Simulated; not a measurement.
**NaGdS2: spectral function in the small cell's zone**

Wanted: the spectral function A(k,E) of NaGdS2 along the parent's path. Spin–orbit coupling is left out of the bands unless a step names it.

Calculated with an electronic-structure code; DFT, LDA+U, plane-wave PAW, default files, scalar-relativistic.

## (1) The starting structure

It takes space group R-3m (No. 166, trigonal). Conventional cell: a = 4.014 Å, b = 4.014 Å, c = 19.878 Å, α = 90.00°, β = 90.00°, γ = 120.00°. Nearest to Gd lie 6 S at 2.77 Å. Nearest to S lie 3 Gd at 2.77 Å and 3 Na at 2.93 Å. Nearest to Na lie 6 S at 2.93 Å. Farther neighbours and most contacts between anions are not listed.

Coordinates:

```cif
data_structure
_symmetry_space_group_name_H-M 'P 1'
_symmetry_Int_Tables_number 1
_cell_length_a 7.0195
_cell_length_b 7.0195
_cell_length_c 7.0195
_cell_angle_alpha 33.225
_cell_angle_beta 33.225
_cell_angle_gamma 33.225
_cell_volume 92.45
loop_
_atom_site_label
_atom_site_type_symbol
_atom_site_fract_x
_atom_site_fract_y
_atom_site_fract_z
_atom_site_occupancy
Gd1 Gd 0.50000 0.50000 0.50000 1
S2 S 0.75668 0.75668 0.75668 1
S3 S 0.24332 0.24332 0.24332 1
Na4 Na 0.00000 0.00000 0.00000 1
```

## (2) Unfolding onto the small cell

The supercell folds the bands of 2 small cells together. Projecting each state on the small cell's wave vectors undoes that and gives the initial-state part of what angle-resolved photoemission maps, without matrix elements.

Input file input.yaml:

```yaml
crystal:
  lattice:
    - [2.0069, 1.1586842552, 6.626]
    - [-2.0069, 1.1586842552, 6.626]
    - [0.0, -2.3173685105, 6.626]
  atoms:
    - { symbol: Gd, position: [0.5, 0.5, 0.5], spin: 7.0 }
    - { symbol: S, position: [0.75668, 0.75668, 0.75668] }
    - { symbol: S, position: [0.24332, 0.24332, 0.24332] }
    - { symbol: Na, position: [0.0, 0.0, 0.0] }
magnetization:
  spin_polarized: true
kpoints:
  mp_grid: { grid: [8, 8, 8] }
  band_path:
    path:
      - [[0.0, 0.0, 0.0], [0.5, 0.5, 0.5], [0.812947, 0.187053, 0.5]]
      - [[0.5, -0.187053, 0.187053], [0.5, 0.0, 0.0], [0.0, 0.0, 0.0], [0.343526, -0.343526, 0.0]]
      - [[0.656474, 0.0, 0.343526], [0.5, 0.0, 0.5], [0.0, 0.0, 0.0]]
    npoints: 7
scf:
  occupations: { method: fermi_dirac, width: 0.02 }
  n_extra_bands: 10
hamiltonian:
  xc: lda
  pseudopotentials: { kind: paw }
  hubbard: [{ species: Gd, l: f, u_eff: 6 }]
output:
  forces: true
  stress: true
  dos:
    projected: true
    de: 0.05
    e_range: [-30, 12]
    nscf_kmesh: { grid: [10, 10, 10] }
  fatbands: true
  eigenstates:
    kpoints:
      - [0.0, 0.0, 0.0]
      - [-0.04196583, -0.04226608, -0.08363142]
      - [-0.08393167, -0.08453217, -0.16726283]
      - [-0.1258975, -0.12679825, -0.25089425]
      - [-0.16786333, -0.16906433, -0.33452567]
      - [-0.20982917, -0.21133042, -0.41815708]
      # [... 46 more points ...]
      - [-0.33571333, -0.42204467, 0.08157133]
      - [-0.41965167, -0.46461883, 0.03899717]
    e_range: [-7.0, 6.0]
    unfold: { supercell_matrix: [[-1, 2, 0], [0, 2, -1], [-1, 2, -1]] }
```

Command:

```bash
$ dft run input.yaml --threads 4 --pin off --max-ram 10240MiB --backend cpu --events-out ev --progress --plain --runs-dir out
```

Numbers of over 12 decimals in the logs are rounded to 6 here.

The log of the run:

```text
basis.fft_grid_basis auto: the FFT boxes are laid along the combinations [[1, 0, -1], [0, 1, -1], [0, 0, 1]] of the cell's own vectors, 4.014, 4.014 and 7.020 Å long. The dense box has 27×27×48 points. Along the cell's own vectors, as sized, it would have 48×48×48, 3.16 times as many. Of the 12 symmetry operations that the crystal satisfies within crystal.symmetry.tolerance (time reversal apart; of a slab, those that [...]
Gd: projections on atomic orbitals take those of the free atom [Kr 4d10] 4f7 5s2 5p6 5d1 6s2, of charge +0.00 (hamiltonian.pseudopotentials.projection_atoms); the dataset's partial waves leave at most 2.5e-4 of an orbital's norm unspanned inside its sphere
S: projections on atomic orbitals take those of the free atom [Ne] 3s2 3p4, of charge +0.00 (hamiltonian.pseudopotentials.projection_atoms); the dataset's partial waves leave at most 1.6e-7 of an orbital's norm unspanned inside its sphere
Na: projections on atomic orbitals take those of the free atom [He] 2s2 2p6 3s1, of charge +0.00 (hamiltonian.pseudopotentials.projection_atoms); the dataset's partial waves leave at most 1.8e-8 of an orbital's norm unspanned inside its sphere
scf.n_extra_bands = 10 over 20 filled bands (N_el = 39.0): the run solves 30 bands
Engine: dft, x86_64-unknown-linux-gnu
Pseudopotentials: kind: paw
Pseudopotential: Gd, paw, valence charge 18, recommended cutoff 420 eV (normal), Gd.paw
Pseudopotential: S, paw, valence charge 6, recommended cutoff 420 eV (normal), S.paw
Pseudopotential: Na, paw, valence charge 9, recommended cutoff 420 eV (normal), Na.paw
Functional definition: SPW92
  exchange = slater_x
  correlation = pw_c
Crystal: 4 atoms, lattice volume = 92.447 Å³
Basis set: ecut = 420 eV, 1799 PW (Γ), FFT grids on a1−a3, a2−a3, a3
Bands: 30, of which v1, the nominal top of the filled ones, is band 20 counted from 1 (19 counted from 0)
Symmetry: 12 space group operations
Space group: R-3m (ITA 166), of the structure as read, at distance tolerance 4.5e-5 Å
Magnetic group: BNS 166.97 (UNI 1327), of the structure as read, at distance tolerance 4.5e-5 Å
k-points: 65 of 512
Non-local potential: Gd, projectors of the file, l = 0: 3, l = 1: 2, l = 2: 2, l = 3: 3
Non-local potential: S, projectors of the file, l = 0: 2, l = 1: 2, l = 2: 2
Non-local potential: Na, projectors of the file, l = 0: 3, l = 1: 2, l = 2: 1
PAW form: soft (Blöchl's): semilocal exchange-correlation on the pseudo side does not see the compensation charge
PAW frozen core: Gd, regenerated for the run's functional, and the local potential with it (the file was generated under x = pbe(κ = 0.804, μ = 0.219515), c = pbe(β = 0.066725))
PAW frozen core: S, regenerated for the run's functional, and the local potential with it (the file was generated under x = pbe(κ = 0.804, μ = 0.219515), c = pbe(β = 0.066725))
PAW frozen core: Na, regenerated for the run's functional, and the local potential with it (the file was generated under x = pbe(κ = 0.804, μ = 0.219515), c = pbe(β = 0.066725))
PAW one-centre angular grid: Gd, 590 points (default); XC on 64 Gauss nodes
PAW one-centre angular grid: S, 110 points (default); XC on 64 Gauss nodes
PAW one-centre angular grid: Na, 110 points (default); XC on 64 Gauss nodes
Initial density: superposition of atomic densities (chi_scale 0.1, normalization cell, long waves kept (reshape's long-wave potential 0.01 eV rms))
Starting moments: Σ|m| = 7 μB on 1 of 4 sites
Initial wavefunctions: pseudopotential atomic-orbital guess
Functional: x = slater, c = lda
SCF iter   1: F=—  HF=-12339.541518 eV  |F-HF|=—  |Δ(HF+E_count)|=         —  Δρ=2.65e-2 (↑2.65e-2 ↓2.26e-2)  dr2=1.78e0  dr2_m=2.80e-1  M=7.000 μB ∫|m|=7.021 μB  β_m=0.30  ethr=3.10e-3  ⟨swp⟩=6.1  Hψ=16330  notcnv=0
Mixer restart at iter 1: flushing history
preconditioner: auto → Resta (q_TF=auto, 2.363 Å⁻¹)  ε∞=4.8  [insulator: Δε(μ)=1.064 eV  Ē_g=9.454 eV  σ=0.020 eV  W_gap=1.00  n_scr=22 (ndim 8)  ℏωp=18.5 eV  f_vac=0.000  D(μ)=0.00/eV (n_scr^D=0)  ε∞_Penn≈4.8]
spin=Collinear: Resta preconditioning applied to the charge; magnetization (m = ρ↑ − ρ↓) channel mixes plain (no charge-response kernel on spin).
SCF iter   2: F=—  HF=-12339.317095 eV  |F-HF|=—  |Δ(HF+E_count)|=   2.24e-1  Δρ=1.96e-2 (↑1.65e-2 ↓1.96e-2)  dr2=5.50e-1  dr2_m=1.80e-1  M=7.000 μB ∫|m|=7.056 μB  β_m=0.56  ethr=3.10e-3  ⟨swp⟩=2.1  Hψ=5889  notcnv=0  defer=399
SCF iter   3: F=—  HF=-12339.693901 eV  |F-HF|=—  |Δ(HF+E_count)|=   3.77e-1  Δρ=6.77e-3 (↑6.38e-3 ↓6.77e-3)  dr2=2.95e-2  dr2_m=2.80e-2  M=7.000 μB ∫|m|=7.138 μB  β_m=0.65  ethr=1.41e-3  ⟨swp⟩=2.5  Hψ=7559  notcnv=0  defer=403
SCF iter   4: F=—  HF=-12339.765544 eV  |F-HF|=—  |Δ(HF+E_count)|=   7.16e-2  Δρ=1.90e-3 (↑1.90e-3 ↓7.89e-4)  dr2=6.02e-3  dr2_m=4.89e-4  M=7.000 μB ∫|m|=7.170 μB  β_m=0.64  ethr=7.57e-5  ⟨swp⟩=3.1  Hψ=8505  notcnv=0  defer=403
SCF iter   5: F=—  HF=-12339.763996 eV  |F-HF|=—  |Δ(HF+E_count)|=   1.55e-3  Δρ=5.53e-4 (↑5.11e-4 ↓5.53e-4)  dr2=1.13e-3  dr2_m=1.07e-5  M=7.000 μB ∫|m|=7.172 μB  β_m=0.79  ethr=1.54e-5  ⟨swp⟩=2.4  Hψ=7455  notcnv=0  defer=403
SCF iter   6: F=—  HF=-12339.763977 eV  |F-HF|=—  |Δ(HF+E_count)|=   1.91e-5  Δρ=1.07e-4 (↑1.07e-4 ↓9.95e-5)  dr2=5.45e-5  dr2_m=1.01e-6  M=7.000 μB ∫|m|=7.176 μB  β_m=0.89  ethr=2.89e-6  ⟨swp⟩=2.0  Hψ=6591  notcnv=0  defer=403
SCF iter   7: F=—  HF=-12339.764001 eV  |F-HF|=—  |Δ(HF+E_count)|=   2.45e-5  Δρ=5.17e-5 (↑2.86e-5 ↓5.17e-5)  dr2=7.65e-6  dr2_m=1.92e-7  M=7.000 μB ∫|m|=7.176 μB  β_m=0.95  ethr=1.40e-7  ⟨swp⟩=2.0  Hψ=6636  notcnv=0  defer=403
SCF iter   8: F=—  HF=-12339.764002 eV  |F-HF|=—  |Δ(HF+E_count)|=   1.04e-6  Δρ=8.41e-6 (↑7.62e-6 ↓8.41e-6)  dr2=2.73e-7  dr2_m=1.86e-8  M=7.000 μB ∫|m|=7.176 μB  β_m=0.97  ethr=1.96e-8  ⟨swp⟩=2.5  Hψ=6064  notcnv=0  defer=403
SCF iter   9: F=-12339.764002 eV  HF=-12339.764002 eV  |F-HF|=9.24e-9  |Δ(HF+E_count)|=   7.17e-8  Δρ=2.74e-6 (↑1.22e-6 ↓2.74e-6)  dr2=1.57e-8  dr2_m=1.04e-9  M=7.000 μB ∫|m|=7.176 μB  ethr=2.56e-10  ⟨swp⟩=9.2  Hψ=18042  notcnv=0
SCF 1 converged in 9 iterations: F = -12339.764002 eV  dr2 = 1.57e-8
  greatest PAW one-centre occupation: 0.999 electrons in one spin orbital (limit 2), on the Na atom at site 3 (counted from 0), in its partial waves of l = 0
NSCF: frozen V_eff on 52 k-points
NSCF: frozen V_eff on 116 k-points
[...]
SCF converged after 9 iterations
Magnetization: 7.0000 μB (23.0000 up, 16.0000 down)
Absolute magnetization: 7.1761 μB (∫|ρ↑−ρ↓|, with the PAW one-centre terms)
Spin contamination: 0.0104 ħ² per cell (⟨S²⟩ above its minimum at these occupations)
Per-site moments (μB) at R_I (Å): [(6.976206, 1.144039), (-0.035269, 1.144039), (-0.035269, 1.144039), (-0.00259762, 1.207698)]
Free energy (F): -12339.764002 eV
Harris-Foulkes:  -12339.764002 eV  (|F-HF|=9.24e-9)
Internal energy: -12339.764002 eV  (E = F + TS)
E sigma→0 (E₀):  -12339.764002 eV
Fermi energy:    7.211844 eV
--- Per-component energies (eV) ---
  E_band       = -307.200310
  E_kinetic    = 740.619613
  E_local      = -4013.807836  (includes V_loc(G=0)·N_el)
  E_nonlocal   = 467.760601
  E_hartree    = 1579.065903
  E_xc         = -464.358057
  E_vxc        = -480.611157  (∫ρ·V_xc dr)
  E_hubbard    = 0.125606  (on-site DFT+U / exact-exchange correction)
  E_vhub       = -20.857124  (the Hubbard potential's part of the band-sum identity)
  E_paw        = -7626.771720  (= ΣΔE_a)
  E_vpaw       = -158.430056  (= ΣTr[D̂ρ^β])
  E_aug_tail   = -0.000006  (compensation charges beyond the density's cutoff)
  E_ewald      = -3024.124424
  E_core_change = 1.726318  (= ΣΔE_core)
  E_smearing   = -0.000000  (= −TS)
  E_closure    = -0.000000  (closes the sum)
  Σ components = -12339.764002   (vs F -12339.764002, Δ=0.00e0)
--- Forces (eV/Å), atoms counted from 1 ---
  atom   1  Gd     0.00000000     0.00000000    -0.00000000
  atom   2  S      0.00000000    -0.00000000     0.20524419
  atom   3  S      0.00000000     0.00000000    -0.20524419
  atom   4  Na    -0.00000000     0.00000000     0.00000000
  max |Σ_I F_I| component: 2.52e-29 eV/Å
--- Stress (GPa, compression-positive) ---
       -3.418714       0.000000       0.000000
        0.000000      -3.418714      -0.000000
        0.000000      -0.000000      -3.128224
  P = ⅓ Tr σ = -3.3219 GPa (-33.219 kbar)
--- Band table (eV; the first three rows and the last of 130) ---
  k-point 0 ↑: bands = [... 16 lower, -0.4860, 2.8717, 4.4658, 4.4658, 6.2200, 6.3166, 6.3166, 9.2910, ... 6 higher]
  k-point 1 ↑: bands = [... 16 lower, -0.4945, 3.0641, 4.3022, 4.5262, 5.6118, 6.1053, 6.2313, 9.2059, ... 6 higher]
  k-point 2 ↑: bands = [... 16 lower, -0.5109, 3.4796, 4.1630, 4.4569, 4.6182, 5.7822, 5.9348, 8.9279, ... 6 higher]
  k-point 64 ↓: bands = [... 16 lower, 10.0076, 10.0076, 10.0105, 10.3284, 10.4750, 10.4750, 10.5784, 10.5799, ... 6 higher]
Occupation matrices written to <dir>
```

Wall time 12 s (4 threads of Intel Xeon Platinum 8488C (Sapphire Rapids), shared host); peak memory 0.78 GiB.

The column dr2 measures how far the density is from self-consistency, as an energy; F and HF (Harris–Foulkes) agree once it is small.

This step gave:

| Property | Result |
| --- | --- |
| free energy | -12339.7640 eV |
| Fermi energy | 7.212 eV |
| magnetization | 7 μB |
| absolute magnetization | 7.176 μB |
| site moments | 6.976, -0.03527, -0.03527, -0.002598 μB |
| symmetry operations | 12 |
| pressure | -3.322 GPa |
| gap on the k-mesh | 1.785 eV |
| zero of energy | valence-band maximum |
| share of occupied states in no projected shell | 0.0026 of the occupied states in the window |
| gap on the path | 1.785 eV |
| least direct gap on the path | 2.582 eV |
| valence top on path | 0 eV |

A(k,E), total, spin up over k along the path and E. Zero: valence-band maximum.

Values in eV⁻¹, 12 rows by 16 columns, each cell a mean:
```
0.73 0.69 0.66 0.83 0.97 0.46 0.39 0.72 0.65 0.63 1.06 0.86 0.76 0.44 0.31 0.86
0.54 0.41 0.81 1.05 0.77 0.44 0.79 0.97 0.66 0.75 0.71 1.15 1.05 0.72 0.68 0.92
1.26 1.18 0.48 0.16 0.24 0.89 0.73 0.78 1.22 1.20 0.95 0.33 0.29 0.62 0.61 0.19
1.18 0.62 0.16 0.10 0.26 0.29 0.29 0.71 1.15 1.07 0.38 0.08 0.12 0.34 0.43 0.17
0.16 0.20 0.54 0.57 0.35 0.05 0.05 0.09 0.15 0.15 0.16 0.24 0.20 0.06 0.09 0.51
0.31 0.14 0.11 0.12 0.07 0.05 0.05 0.11 0.29 0.28 0.10 0.06 0.05 0.05 0.05 0.10
1.96 1.32 0.89 0.67 0.41 0.16 0.24 0.94 1.90 1.81 0.89 0.23 0.16 0.13 0.15 0.50
0.31 0.69 0.95 1.22 1.00 1.07 1.20 0.95 0.39 0.46 0.81 1.16 1.15 1.10 1.17 1.32
0.25 0.60 0.75 0.80 1.18 1.23 0.91 0.72 0.25 0.26 0.78 0.48 0.60 1.16 1.32 0.87
0.12 0.15 0.22 0.16 0.21 0.29 0.38 0.13 0.12 0.13 0.24 0.71 0.70 0.35 0.16 0.16
0.03 0.03 0.04 0.04 0.04 0.04 0.04 0.03 0.03 0.03 0.04 0.11 0.10 0.05 0.04 0.04
0.01 0.02 0.02 0.02 0.02 0.02 0.02 0.02 0.01 0.01 0.02 0.03 0.03 0.02 0.02 0.02
```
Columns: k along the path (Å⁻¹) from 0 to 4.95 (not evenly spaced); rows upwards: E (eV) from -5.80 to 6.37.

A(k,E), total, spin dn over k along the path and E. Zero: valence-band maximum.

Ten even steps from '_' (0.01 eV⁻¹) to '@' (4.50 eV⁻¹), each cell a mean:
```
--::::..__....::....____....::..--::..--::::::::::..__..::::
......__::--::----........::::......::::..----::::......::::
....::----::::....::----::----::....::::--::::::::::::::::::
##%%%%**++++++++==++++++****##%%####%%**++++++++++++++++++++
@@@@##****++++++************##%%@@@@##******************++++
----::......__....::....::::::------::......__....::::::..__
____......______..____________________....____________....__
________........________________________________________....
____________________________________________________________
____________________________________________________________
____________________________________________________________
==::..______________________..::==--::..____________________
==++====----::::....____..::--======----::______________..::
__......::------....::----::::..____::....::::::::::..::----
__............::--::::::....::..____..::::::--::::--====::..
____..::..::::::::--::..::::..________....____....::::::::::
________..__________..::..______________..______....________
__________________________________________::::::____________
____________________________________________________________
____________________________________________________________
____________________________________________________________
____________________________________________________________
```
Columns: k along the path (Å⁻¹) from 0 to 4.95 (not evenly spaced); rows upwards: E (eV) from -5.80 to 6.37.

The electronic bands at the labelled points (eV, zero at the valence-band maximum; # counts the bands kept):

| point | up #12 | up #13 | up #14 | up #15 | down #5 | down #6 | down #7 | down #8 |
| --- | --- | --- | --- | --- | --- | --- | --- | --- |
| Γ | -1.85 | -0.10 | 0.00 | 0.00 | -1.70 | -0.33 | -0.20 | -0.20 |
| 0.57 of the way | -1.82 | -0.90 | -0.07 | -0.07 | -1.67 | -1.06 | -0.27 | -0.27 |
| T | -1.80 | -1.52 | -0.12 | -0.12 | -1.64 | -1.64 | -0.31 | -0.31 |
| 0.43 of the way | -1.73 | -1.23 | -0.86 | -0.51 | -1.63 | -1.20 | -0.89 | -0.59 |
| H2 | -2.19 | -1.73 | -1.32 | -0.95 | -2.09 | -1.67 | -1.26 | -0.90 |
| jump to H0 | -2.19 | -1.73 | -1.32 | -0.95 | -2.09 | -1.67 | -1.26 | -0.90 |
| 0.43 of the way | -1.96 | -1.47 | -1.34 | -1.29 | -1.86 | -1.43 | -1.31 | -1.20 |
| L | -2.03 | -1.76 | -1.07 | -0.65 | -1.95 | -1.64 | -1.06 | -0.70 |
| 0.43 of the way | -2.07 | -1.69 | -0.59 | -0.54 | -1.95 | -1.58 | -0.64 | -0.62 |
| Γ | -1.85 | -0.10 | 0.00 | 0.00 | -1.70 | -0.33 | -0.20 | -0.20 |
| 0.43 of the way | -2.04 | -1.47 | -0.82 | -0.35 | -2.00 | -1.42 | -0.83 | -0.44 |
| S0 | -2.30 | -1.67 | -1.38 | -0.99 | -2.17 | -1.61 | -1.32 | -0.93 |
| jump to S2 | -2.30 | -1.67 | -1.38 | -0.99 | -2.17 | -1.61 | -1.32 | -0.93 |
| 0.43 of the way | -1.79 | -1.62 | -1.37 | -0.75 | -1.71 | -1.58 | -1.28 | -0.76 |
| F | -1.66 | -1.42 | -0.81 | -0.80 | -1.53 | -1.32 | -0.89 | -0.84 |
| 0.43 of the way | -1.89 | -1.66 | -0.63 | -0.48 | -1.84 | -1.54 | -0.68 | -0.54 |
| Γ | -1.85 | -0.10 | 0.00 | 0.00 | -1.70 | -0.33 | -0.20 | -0.20 |

Of the projections kept (Gd s, Gd d, Gd f, S s, S p, Na s, not projected), the largest for each band there; the rest of the weight can lie on other orbitals:

| point | up #12 | up #13 | up #14 | up #15 | down #5 | down #6 | down #7 | down #8 |
| --- | --- | --- | --- | --- | --- | --- | --- | --- |
| Γ | S p 0.65 | S p 0.98 | S p 0.98 | S p 0.98 | S p 0.69 | S p 0.94 | S p 0.95 | S p 0.95 |
| T | S p 0.64 | S p 0.75 | S p 0.98 | S p 0.98 | S p 0.68 | S p 0.68 | S p 0.95 | S p 0.95 |
| H2 | S p 0.76 | S p 0.87 | S p 0.83 | S p 0.92 | S p 0.78 | S p 0.88 | S p 0.85 | S p 0.92 |
| H0 | S p 0.76 | S p 0.87 | S p 0.83 | S p 0.92 | S p 0.78 | S p 0.88 | S p 0.85 | S p 0.92 |
| L | S p 0.74 | S p 0.70 | S p 0.94 | S p 0.97 | S p 0.77 | S p 0.74 | S p 0.94 | S p 0.95 |
| Γ | S p 0.65 | S p 0.98 | S p 0.98 | S p 0.98 | S p 0.69 | S p 0.94 | S p 0.95 | S p 0.95 |

Peaks of A(k,E) at the labelled points: for each region the eleven nearest the zero at most, each over 6 % of that point's highest, and the highest may be left out; weight and spread sum the levels within three half widths or 0.3 eV, so near peaks share levels. Peaks of the spectral function, the first 40 of 45 rows:

| point | weight on | E (eV) | A (1/eV) | weight near the peak | rms spread of levels (eV) |
| --- | --- | --- | --- | --- | --- |
| Γ | total | -1.78 | 0.886 | 0.522 | 0.075 |
| Γ | total | -0.12 | 6.909 | 5.531 | 0.118 |
| Γ | total | 3 | 2.92 | 1.994 | 0.241 |
| Γ | total | 3.64 | 6.602 | 6.001 | 0.247 |
| Γ | total | 4.2 | 6.046 | 7.348 | 0.295 |
| Γ | total | 5.54 | 2.663 | 2.745 | 0.296 |
| Γ | total | 6.08 | 2.462 | 2.65 | 0.28 |
| X | total | -2.2 | 2.897 | 1.964 | 0.136 |
| X | total | -0.82 | 5.896 | 4.009 | 0.146 |
| X | total | 1.8 | 1.486 | 1.486 | 0.211 |
| X | total | 2.2 | 1.548 | 1.486 | 0.211 |
| X | total | 4.18 | 4.797 | 3.956 | 0.229 |
| X | total | 4.82 | 2.401 | 2.851 | 0.398 |
| X | total | 5.38 | 2.908 | 3.217 | 0.35 |
| X | total | 5.9 | 2.058 | 2.459 | 0.348 |
| X | total | 6.32 | 1.378 | 1.525 | 0.216 |
| U | total | -2.88 | 1.054 | 0.471 | 0.047 |
| U | total | -2.06 | 4.53 | 4.045 | 0.2 |
| U | total | -0.72 | 2.03 | 1.528 | 0.13 |
| U | total | 2.38 | 1.139 | 1.103 | 0.233 |
| U | total | 2.82 | 1.21 | 1.103 | 0.233 |
| U | total | 4.16 | 4.996 | 4.378 | 0.199 |
| U | total | 5.44 | 2.474 | 2.153 | 0.211 |
| U | total | 5.8 | 2.089 | 2.153 | 0.211 |
| K | total | -2.08 | 4.742 | 4.292 | 0.202 |
| K | total | -0.84 | 2.452 | 1.634 | 0.18 |
| K | total | 3.22 | 1.935 | 1.42 | 0.134 |
| K | total | 4.16 | 5.37 | 4.198 | 0.147 |
| K | total | 5.02 | 1.723 | 0.749 | 0.006 |
| K | total | 5.84 | 2.047 | 1.65 | 0.192 |
| K | total | 6.2 | 1.663 | 2.111 | 0.285 |
| L | total | -3.44 | 2.805 | 1.852 | 0.056 |
| L | total | -1.48 | 4.336 | 3.604 | 0.156 |
| L | total | 1.8 | 0.604 | 0.514 | 0.21 |
| L | total | 2.2 | 0.576 | 0.514 | 0.21 |
| L | total | 4.18 | 4.949 | 4.044 | 0.22 |
| L | total | 5.06 | 3.139 | 3.217 | 0.248 |
| L | total | 5.4 | 2.898 | 3.783 | 0.368 |
| L | total | 5.88 | 2.123 | 2.542 | 0.343 |
| W | total | -1.82 | 6.284 | 5.173 | 0.195 |

Edge weights, by row:

| state (among the solved points) | E (eV) | k1 | k2 | k3 | weight |
| --- | --- | --- | --- | --- | --- |
| valence top | 0 | 0 | 0 | 0 | 0.949 |
| valence top | 0 | 0 | 0.5 | 0 | 0.051 |
| conduction bottom | 1.785 | 0.4982 | 0 | 0.4982 | 0.724 |
| conduction bottom | 1.785 | 0.4982 | 0.5 | 0.4982 | 0.276 |

(Continued in part 2 of 2.)

[Logs are printed without paths, hosts, clocks, repeated set-up lines and the standing remarks that a program may print on its own settings, such as how far it seeks lower states.]

[Hosts, paths, dates, database ids (printed as entryN), source tags and the programs' standing remarks are cut or masked in the printed files.]

[Maps of the electrostatic potential energy from the program leave out the sawtooth potential of an applied field or a dipole correction, so their vacuum need not be flat; work functions include it.]
